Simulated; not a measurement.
# Sc (P6_3/mmc, 2 atoms in the cell): energy less the reference against volume, fitted and tested on a withheld row

System: Sc (P6_3/mmc, 2 atoms in the cell), 2 Sc in the cell. From the study “Phonons of Sc (P6_3/mmc, 2 atoms in the cell) against volume”.

Method: DFT PBEsol, scalar-relativistic, plane waves, PAW; PAW set soft_1. Settings shared by all rows: cutoff 420 eV, 15×15×8 k-mesh. The PAW files were made for PBE; the program adapts parts of them to the functional of the run, but their partial waves stay those of PBE, an approximation that was not tested in this session. Only the zone centre was solved, so an instability at another wavevector cannot show here.

Each row is one cell with its response, relaxed at fixed volume as far as symmetry leaves anything free; energies are extrapolated to zero smearing, and E0 is that at rest; shape and atoms are relaxed in each cell where symmetry leaves them free; all runs use 15×15×8 k points and Methfessel-Paxton smearing of 0.2 eV.

Results; the value marked ? is withheld:

```tsv
volume (Å³/atom)	energy less the reference (meV/atom)
21.27	48.54
21.743	30.04
22.215	?
22.688	6.98
23.161	1.65
23.397	0.39
23.633	0.00
24.106	1.72
24.579	6.53
25.051	14.18
```

**Question.** Fit the rows given and predict the energy less the reference at volume = 22.215 Å³/atom.

**Law.** Energy against volume follows the Birch–Murnaghan form, which is a polynomial in the Eulerian strain: third order, a cubic in t = (V/23.397)^(−2/3) − 1. In symbols, E = c0 + c1 t + c2 t² + c3 t³, with energy less the reference in meV/atom.

**Fit.** Least squares on 9 rows gives c0 = 0.38608, c1 = 121.918, c2 = 9549.95 and c3 = -3337.52.

```tsv
volume (Å³/atom)	t	computed	fit	computed − fit
21.27	0.065602	48.54	48.542	-0.002
21.743	0.050091	30.04	30.036	0.004
22.688	0.020726	6.98	6.986	-0.006
23.161	0.0067815	1.65	1.651	-0.001
23.397	0	0.39	0.386	0.004
23.633	-0.0066685	0.00	-0.001	0.001
24.106	-0.019705	1.72	1.717	0.003
24.579	-0.032322	6.53	6.535	-0.005
25.051	-0.044516	14.18	14.178	0.002
```

The slope vanishes at t = -0.006362, so the minimum lies at V = 23.397 × (1 + t)^(−3/2) = 23.62 Å³/atom. There B = V d²E/dV² = (4/9)(1 + t)² (d²E/dt²) / V = 57.2 GPa.

**Prediction.** At volume = 22.215 Å³/atom, t = 0.035164, so the law predicts 16.337 meV/atom. The computed value is 16.32 meV/atom, 0.017 below the prediction. The row lies between fitted rows, so this is an interpolation. The miss is 4.8 times the rms residual of the fit, 0.003.

Measured cost of this study's runs, whether or not they are used above (PBEsol, Sc, 2 atoms, k-mesh 15×15×8, cutoff 420 eV), all on 4 threads of Intel Xeon at 2.60GHz (Ice Lake), shared host:

| run | runs | wall time |
| --- | --- | --- |
| cell relaxation | 11 | 3.1 to 6 s each |
| DFPT phonons | 10 | 12 to 14 s each |

[Logs are printed without paths, hosts, clocks, repeated set-up lines and the standing remarks that a program may print on its own settings, such as how far it seeks lower states.]

[Hosts, paths, dates, database ids (printed as entryN), source tags and the programs' standing remarks are cut or masked in the printed files.]
